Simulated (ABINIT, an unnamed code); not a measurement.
# Au (Gold): electron-phonon coupling, part 3 of 6

Aim: phonons of metallic Au (Gold) and how strongly they couple to the electrons.

ABINIT 10.8.3; DFT PBE, scalar-relativistic, plane waves, PseudoDojo norm-conserving pseudopotentials.

So far. Step 3 (Relaxing the cell and atoms): The volume changes by +6.4 % in this run and stands +6.4 % from the first cell. Step 4 (Self-consistent run for the response): The cell stands at -1.6 GPa: the relaxation ran with a smoothed and higher cutoff, and the difference is a stress of the finite basis. The relaxed cell has a = 4.155 Å (conventional setting).

The database entry behind the starting cell differs from later determinations by our own check (0.1 to 0.3 % short, probably kX units), so it need not match the best structure at ambient conditions.

## 7. Dispersion

anaddb transforms the dynamical matrices to force constants and back along the path; points of the mesh come back as solved, but for the sum rule and, in polar crystals, the LO-TO term at Γ; the rest is interpolation.

Contents of anaddb.abi:

```
ddb_filepath "all_DDB"
output_file "anaddb.abo"
outdata_prefix "anaddb"
ifcflag 1
ngqpt 4 4 4
nqshft 1
q1shft 0.0 0.0 0.0
asr 1
chneut 0
dipdip 0
dipquad 0
quadquad 0
enunit 0
eivec 0
nph1l 62
qph1l 
    0.0 0.0 0.0 1.0
    0.05 0.0 0.05 1.0
    0.1 0.0 0.1 1.0
    0.15 0.0 0.15 1.0
    0.2 0.0 0.2 1.0
    0.25 0.0 0.25 1.0
    0.3 0.0 0.3 1.0
    0.35 0.0 0.35 1.0
    0.4 0.0 0.4 1.0
    0.45 0.0 0.45 1.0
    0.5 0.0 0.5 1.0
    0.5125 0.025 0.5125 1.0
    0.525 0.05 0.525 1.0
    0.5375 0.075 0.5375 1.0
    0.55 0.1 0.55 1.0
    0.5625 0.125 0.5625 1.0
    0.575 0.15 0.575 1.0
    0.5875 0.175 0.5875 1.0
    0.6 0.2 0.6 1.0
    0.6125 0.225 0.6125 1.0
    0.625 0.25 0.625 1.0
    0.375 0.375 0.75 1.0
    0.3375 0.3375 0.675 1.0
    0.3 0.3 0.6 1.0
    0.2625 0.2625 0.525 1.0
    0.225 0.225 0.45 1.0
    0.1875 0.1875 0.375 1.0
    0.15 0.15 0.3 1.0
    0.1125 0.1125 0.225 1.0
    0.075 0.075 0.15 1.0
    0.0375 0.0375 0.075 1.0
    0.0 0.0 0.0 1.0
    0.05 0.05 0.05 1.0
    0.1 0.1 0.1 1.0
    0.15 0.15 0.15 1.0
    0.2 0.2 0.2 1.0
    0.25 0.25 0.25 1.0
    0.3 0.3 0.3 1.0
    0.35 0.35 0.35 1.0
    0.4 0.4 0.4 1.0
    0.45 0.45 0.45 1.0
    0.5 0.5 0.5 1.0
    0.5 0.475 0.525 1.0
    0.5 0.45 0.55 1.0
    0.5 0.425 0.575 1.0
    0.5 0.4 0.6 1.0
    0.5 0.375 0.625 1.0
    0.5 0.35 0.65 1.0
    0.5 0.325 0.675 1.0
    0.5 0.3 0.7 1.0
    0.5 0.275 0.725 1.0
    0.5 0.25 0.75 1.0
    0.5 0.225 0.725 1.0
    0.5 0.2 0.7 1.0
    0.5 0.175 0.675 1.0
    0.5 0.15 0.65 1.0
    0.5 0.125 0.625 1.0
    0.5 0.1 0.6 1.0
    0.5 0.075 0.575 1.0
    0.5 0.05 0.55 1.0
    0.5 0.025 0.525 1.0
    0.5 0.0 0.5 1.0
```

Contents of mrgddb.in:

```
all_DDB
merged
8
dfpt_gammao_DDB
dfpt_qo_DS1_DDB
dfpt_qo_DS2_DDB
dfpt_qo_DS3_DDB
dfpt_qo_DS4_DDB
dfpt_qo_DS5_DDB
dfpt_qo_DS6_DDB
dfpt_qo_DS7_DDB
```

Launch:

```sh
mrgddb < mrgddb.in > mrgddb.log
OMP_NUM_THREADS=1 anaddb anaddb.abi > anaddb.log
```

Numbers of over 12 decimals in the logs are rounded to 6 here.

anaddb.abo, the main output file:

```text
[banners, grids, parts of the stress and lines that vanish by symmetry left out]
-outvars_anaddb: echo values of input variables ----------------------

 Flags :
[...]
Phonon wavevector (reduced coordinates) :  0.00000  0.00000  0.00000
 Phonon energies in Hartree :
[...]
Phonon frequencies in cm-1    :
-  0.000000E+00  0.000000E+00  0.000000E+00
[...]
Phonon wavevector (reduced coordinates) :  0.05000  0.00000  0.05000
 Phonon energies in Hartree :
[...]
Phonon frequencies in cm-1    :
-  8.572852E+00  8.572852E+00  2.234689E+01
[...]
Phonon wavevector (reduced coordinates) :  0.10000  0.00000  0.10000
 Phonon energies in Hartree :
[...]
Phonon frequencies in cm-1    :
-  1.795765E+01  1.795765E+01  4.414263E+01
[...]
Phonon wavevector (reduced coordinates) :  0.15000  0.00000  0.15000
 Phonon energies in Hartree :
[...]
Phonon frequencies in cm-1    :
-  2.824017E+01  2.824017E+01  6.469937E+01
[...]
Phonon wavevector (reduced coordinates) :  0.20000  0.00000  0.20000
 Phonon energies in Hartree :
[...]
Phonon frequencies in cm-1    :
-  3.881430E+01  3.881430E+01  8.323285E+01
  Phonon wavevector (reduced coordinates) :  0.25000  0.00000  0.25000
 Phonon energies in Hartree :
[...]
Phonon frequencies in cm-1    :
-  4.889092E+01  4.889092E+01  9.907212E+01
  Phonon wavevector (reduced coordinates) :  0.30000  0.00000  0.30000
 Phonon energies in Hartree :
[...]
Phonon frequencies in cm-1    :
-  5.789375E+01  5.789375E+01  1.118625E+02
  Phonon wavevector (reduced coordinates) :  0.35000  0.00000  0.35000
 Phonon energies in Hartree :
[...]
Phonon frequencies in cm-1    :
-  6.549540E+01  6.549540E+01  1.215903E+02
  Phonon wavevector (reduced coordinates) :  0.40000  0.00000  0.40000
 Phonon energies in Hartree :
[...]
Phonon frequencies in cm-1    :
-  7.140863E+01  7.140863E+01  1.284186E+02
  Phonon wavevector (reduced coordinates) :  0.45000  0.00000  0.45000
 Phonon energies in Hartree :
[...]
Phonon frequencies in cm-1    :
-  7.523638E+01  7.523638E+01  1.324886E+02
  Phonon wavevector (reduced coordinates) :  0.50000  0.00000  0.50000
 Phonon energies in Hartree :
[...]
Phonon frequencies in cm-1    :
-  7.657125E+01  7.657125E+01  1.338452E+02
  Phonon wavevector (reduced coordinates) :  0.51250  0.02500  0.51250
 Phonon energies in Hartree :
[...]
Phonon frequencies in cm-1    :
-  7.646796E+01  7.675962E+01  1.336523E+02
  Phonon wavevector (reduced coordinates) :  0.52500  0.05000  0.52500
 Phonon energies in Hartree :
[...]
Phonon frequencies in cm-1    :
-  7.616005E+01  7.732632E+01  1.330760E+02
  Phonon wavevector (reduced coordinates) :  0.53750  0.07500  0.53750
 Phonon energies in Hartree :
[...]
Phonon frequencies in cm-1    :
-  7.565324E+01  7.827492E+01  1.321230E+02
[...]
Phonon wavevector (reduced coordinates) :  0.50000  0.17500  0.67500
 Phonon energies in Hartree :
[...]
Phonon frequencies in cm-1    :
-  7.335320E+01  9.099532E+01  1.173557E+02
  Phonon wavevector (reduced coordinates) :  0.50000  0.15000  0.65000
 Phonon energies in Hartree :
[...]
Phonon frequencies in cm-1    :
-  7.383621E+01  8.724143E+01  1.213141E+02
  Phonon wavevector (reduced coordinates) :  0.50000  0.12500  0.62500
 Phonon energies in Hartree :
[...]
Phonon frequencies in cm-1    :
-  7.441350E+01  8.397942E+01  1.248790E+02
  Phonon wavevector (reduced coordinates) :  0.50000  0.10000  0.60000
 Phonon energies in Hartree :
[...]
Phonon frequencies in cm-1    :
-  7.503384E+01  8.128536E+01  1.279585E+02
  Phonon wavevector (reduced coordinates) :  0.50000  0.07500  0.57500
 Phonon energies in Hartree :
[...]
Phonon frequencies in cm-1    :
-  7.562951E+01  7.919940E+01  1.304650E+02
  Phonon wavevector (reduced coordinates) :  0.50000  0.05000  0.55000
 Phonon energies in Hartree :
[...]
Phonon frequencies in cm-1    :
-  7.612603E+01  7.772851E+01  1.323199E+02
  Phonon wavevector (reduced coordinates) :  0.50000  0.02500  0.52500
 Phonon energies in Hartree :
[...]
Phonon frequencies in cm-1    :
-  7.645570E+01  7.685856E+01  1.334603E+02
  Phonon wavevector (reduced coordinates) :  0.50000  0.00000  0.50000
 Phonon energies in Hartree :
[...]
Phonon frequencies in cm-1    :
-  7.657125E+01  7.657125E+01  1.338452E+02
-
```

Numbers from this step:

| Item | Value |
| --- | --- |
| lowest frequency on the path | 0 cm⁻¹ |

Anaddb. Phonon branches along the path, in cm⁻¹:

```tsv
point	branch 1	branch 2	branch 3
Γ	0	0	0
halfway	49	49	99
X	77	77	134
halfway	74	81	129
U	68	95	116
jump to K	68	95	116
halfway	38	55	104
Γ	0	0	0
halfway	34	34	94
L	54	54	139
halfway	59	79	124
W	73	104	104
halfway	74	84	125
X	77	77	134
```

The phonon branches as a text plot (rows in cm⁻¹):

```
    136 |            **                         *****           *
    130 |         ***  *                       *     *        **
    124 |        *      *                     *       *      *
    118 |                **                            *    *
    113 |       *           ****                        *
    107 |                  *    *            *           ***
    101 |      *                                         * *
     95 |                 * *               *           *
     90 |                *       *                          **
     84 |    **        **    **                        *      *
     78 |           ***                    *          *        **
     72 |         **   **         **                 *   ******
     66 |   *    *       **    *                    *   *
     61 |       *          *              *        *  **
     55 |                   *   *               ******
     49 |      *             **     *          *
     43 |  *                   * *            *
     38 |    **                 *        *   *
     32 |                        ***        *
     26 |   *                        *     *
     20 | **                      ***   * *
     14 |                           *    *
      9 | *                          *  *
      3 |*                            **
         Γ           X  U|K            Γ         L        W     X
```

All branches are real along the path.

## 8. Sums over the zone

Sums over the zone need many more wavevectors than were solved, so the interpolation is sampled on a dense mesh.

Contents of anaddb.abi:

```
ddb_filepath "all_DDB"
output_file "anaddb.abo"
outdata_prefix "anaddb"
ifcflag 1
ngqpt 4 4 4
nqshft 1
q1shft 0.0 0.0 0.0
asr 1
chneut 0
dipdip 0
dipquad 0
quadquad 0
prtdos 2
ng2qpt 19 19 19
dosdeltae 4.5563e-06
ntemper 11
temperinc 100.0
tempermin 0.0
```

Launch:

```sh
OMP_NUM_THREADS=1 anaddb anaddb.abi > anaddb.log
```

anaddb.abo, the main output file:

```text
[banners, grids, parts of the stress and lines that vanish by symmetry left out]
-outvars_anaddb: echo values of input variables ----------------------

 Flags :
     ifcflag         1
 Miscellaneous information :
         asr         1
      chneut         0
 Interatomic Force Constants Inputs :
      dipdip         0
     dipquad         0
    quadquad         0
      ifcana         0
      ifcout         0
 Description of grid 1 :
        brav         1
       ngqpt         4         4         4
      nqshft         1
      q1shft
                     0.00000000E+00  0.00000000E+00  0.00000000E+00
 Phonon DOS information :
   dosdeltae  4.55630000E-06
    dossmear  4.55633525E-06
 Description of grid 2 (Fourier interp. or BZ sampling):
      ng2qpt        19        19        19
      ngrids         4
      q2shft         0.00000000E+00  0.00000000E+00  0.00000000E+00

================================================================================

 read the DDB information and perform some checks

  ==== Info on the Cryst% object ====
 Real(R)+Recip(G) space primitive vectors, cartesian coordinates (Bohr,Bohr^-1):
 R(1)=  0.0000000  3.9261864  3.9261864  G(1)= -0.1273500  0.1273500  0.1273500
 R(2)=  3.9261864  0.0000000  3.9261864  G(2)=  0.1273500 -0.1273500  0.1273500
 R(3)=  3.9261864  3.9261864  0.0000000  G(3)=  0.1273500  0.1273500 -0.1273500
 Unit cell volume ucvol=  1.2104385E+02 bohr^3
 Angles (23,13,12)=  6.00000000E+01  6.00000000E+01  6.00000000E+01 degrees
 Time-reversal symmetry is present
 Reduced atomic positions [iatom, xred, symbol]:
    1)    0.0000000  0.0000000  0.0000000  Au

 DDB file with 8 blocks has been read.

================================================================================

 Calculation of the interatomic forces

       Homogeneous q point set in the B.Z.
 Grid q points  :       64
  1)   0.00000000E+00  0.00000000E+00  0.00000000E+00
  2)   2.50000000E-01  0.00000000E+00  0.00000000E+00
  3)   5.00000000E-01  0.00000000E+00  0.00000000E+00
  4)  -2.50000000E-01  0.00000000E+00  0.00000000E+00
  5)   0.00000000E+00  2.50000000E-01  0.00000000E+00
  6)   2.50000000E-01  2.50000000E-01  0.00000000E+00
  7)   5.00000000E-01  2.50000000E-01  0.00000000E+00
  8)  -2.50000000E-01  2.50000000E-01  0.00000000E+00
  9)   0.00000000E+00  5.00000000E-01  0.00000000E+00
 10)   2.50000000E-01  5.00000000E-01  0.00000000E+00
 11)   5.00000000E-01  5.00000000E-01  0.00000000E+00
 12)  -2.50000000E-01  5.00000000E-01  0.00000000E+00
 13)   0.00000000E+00 -2.50000000E-01  0.00000000E+00
 14)   2.50000000E-01 -2.50000000E-01  0.00000000E+00
[...]
58)   2.50000000E-01  5.00000000E-01 -2.50000000E-01
 59)   5.00000000E-01  5.00000000E-01 -2.50000000E-01
 60)  -2.50000000E-01  5.00000000E-01 -2.50000000E-01
 61)   0.00000000E+00 -2.50000000E-01 -2.50000000E-01
 62)   2.50000000E-01 -2.50000000E-01 -2.50000000E-01
 63)   5.00000000E-01 -2.50000000E-01 -2.50000000E-01
 64)  -2.50000000E-01 -2.50000000E-01 -2.50000000E-01

 The interatomic forces have been obtained

================================================================================

 Calculation of phonon density of states

 Average speed of sound partial sums:     0.7307571067E-03 (at units)
-                                   =           1.5987 [km/s]

 Debye frequency from partial sums:     0.5758054810E-03 (Ha)
-                                 =     0.3788618065E+01 (THz)
-Debye temperature from partial sums:     0.1818249900E+03 (K)

 Average speed of sound:     0.5964137286E-03 (at units)
-                      =           1.3048 [km/s]

 Debye frequency from DOS:     0.4699486200E-03 (Ha)
-                        =     0.3092113379E+01 (THz)
-Debye temperature from DOS:     0.1483980372E+03 (K)

-
```

Read from the output:

```yaml
share_of_modes_beyond_3i_cm_minus1_on_the_dense_interpolated_mesh: 0
zero_point_energy_per_atom: 14.75 meV
heat_capacity_at_300_k: 24.60 J/(mol atoms K)
vibrational_entropy_at_300_k: 51.29 J/(mol atoms K)
```

The phonon density of states has structure finer than the step of the table below, so its rows give means over 10 cm⁻¹, whole bins alone (the curve runs from -30 to 169 cm⁻¹). Peaks (cm⁻¹: height): 54.0: 0.0579, 122.0: 0.0532.

Tetrahedra. The phonon density of states by wavenumber; means over each step:

```tsv
wavenumber (cm⁻¹)	phonon density of states (1/cm⁻¹/cell)
-10	0
0	2.4e-5
10	0.00118
20	0.00438
30	0.00925
40	0.0172
50	0.0363
60	0.0506
70	0.0423
80	0.0238
90	0.0191
100	0.0111
110	0.0195
120	0.0468
130	0.0174
140	0.00101
150	0
```

Harmonic thermodynamic functions per atom, summed over the density of states scaled to three modes an atom; melting is ignored. Thermodynamic functions:

```tsv
T (K)	F_vib (meV/atom)	S (J/mol-atom/K)	C_V (J/mol-atom/K)
0	14.75	0	0
50	12.6	11.55	16.4
100	2.84	25.19	22.16
200	-32.5	41.39	24.19
300	-80.86	51.29	24.6
400	-137.9	58.39	24.75
500	-201.4	63.93	24.82
600	-270	68.45	24.86
700	-343	72.29	24.88
800	-419.7	75.61	24.89
900	-499.6	78.54	24.91
1000	-582.4	81.17	24.91
```

At 300 K the heat capacity has reached 99 % of the Dulong-Petit value.

## 9. Levels on a dense mesh

The coupling is a sum over pairs of states at the Fermi level and needs a much denser mesh than the density does.

Contents of nscf.abi:

```
# bands on a dense mesh
iscf -2
getden_filepath "gso_DEN"
tolwfr 1.0d-16
nbdbuf 2
prtwf 1

# basis, mesh and filling
ecut 32.0
ngkpt 24 24 24
nshiftk 1
shiftk 0.0 0.0 0.0
istwfk *1
occopt 7
tsmear 0.01
nband 16
nstep 100
diemac 1000000.0
prtebands 0
prtgsr 0

# cell and atoms
acell 5.552466085 5.552466085 5.552466085
rprim 
    0.0 0.7071067812 0.7071067812
    0.7071067812 0.0 0.7071067812
    0.7071067812 0.7071067812 0.0
ntypat 1
znucl 79
natom 1
typat 1
xred 
    0.0 0.0 0.0
pp_dirpath "./pseudo"
pseudos "Au.upf"
```

Launch:

```sh
OMP_NUM_THREADS=1 mpirun -n 8 abinit nscf.abi > nscf.log
```

nscf.abo, the main output file:

```text
[banners, grids, parts of the stress and lines that vanish by symmetry left out]
- input  file    -> nscf.abi
- output file    -> nscf.abo
- root for input  files -> nscfi
[...]
Symmetries : space group Fm -3 m (#225); Bravais cF (face-center cubic)
[...]
mpw =        1063          nfft =       27000          nkpt =         413
[...]
== DATASET  1 ==================================================================
[...]
cutoff_energies: {ecut:  32.0, pawecutdg:  -1.0, }
[...]
-outvars: echo values of variables after computation
            acell      5.5524660850E+00  5.5524660850E+00  5.5524660850E+00 Bohr
================================================================================
```

(Part 3 of 6 ends here.)

[Host names and launcher messages were left out of these logs when they were recorded.]

[Logs are printed without paths, hosts, clocks, repeated set-up lines and the standing remarks that a program may print on its own settings, such as how far it seeks lower states.]

[Hosts, paths, dates, database ids (printed as entryN), source tags and the programs' standing remarks are cut or masked in the printed files.]
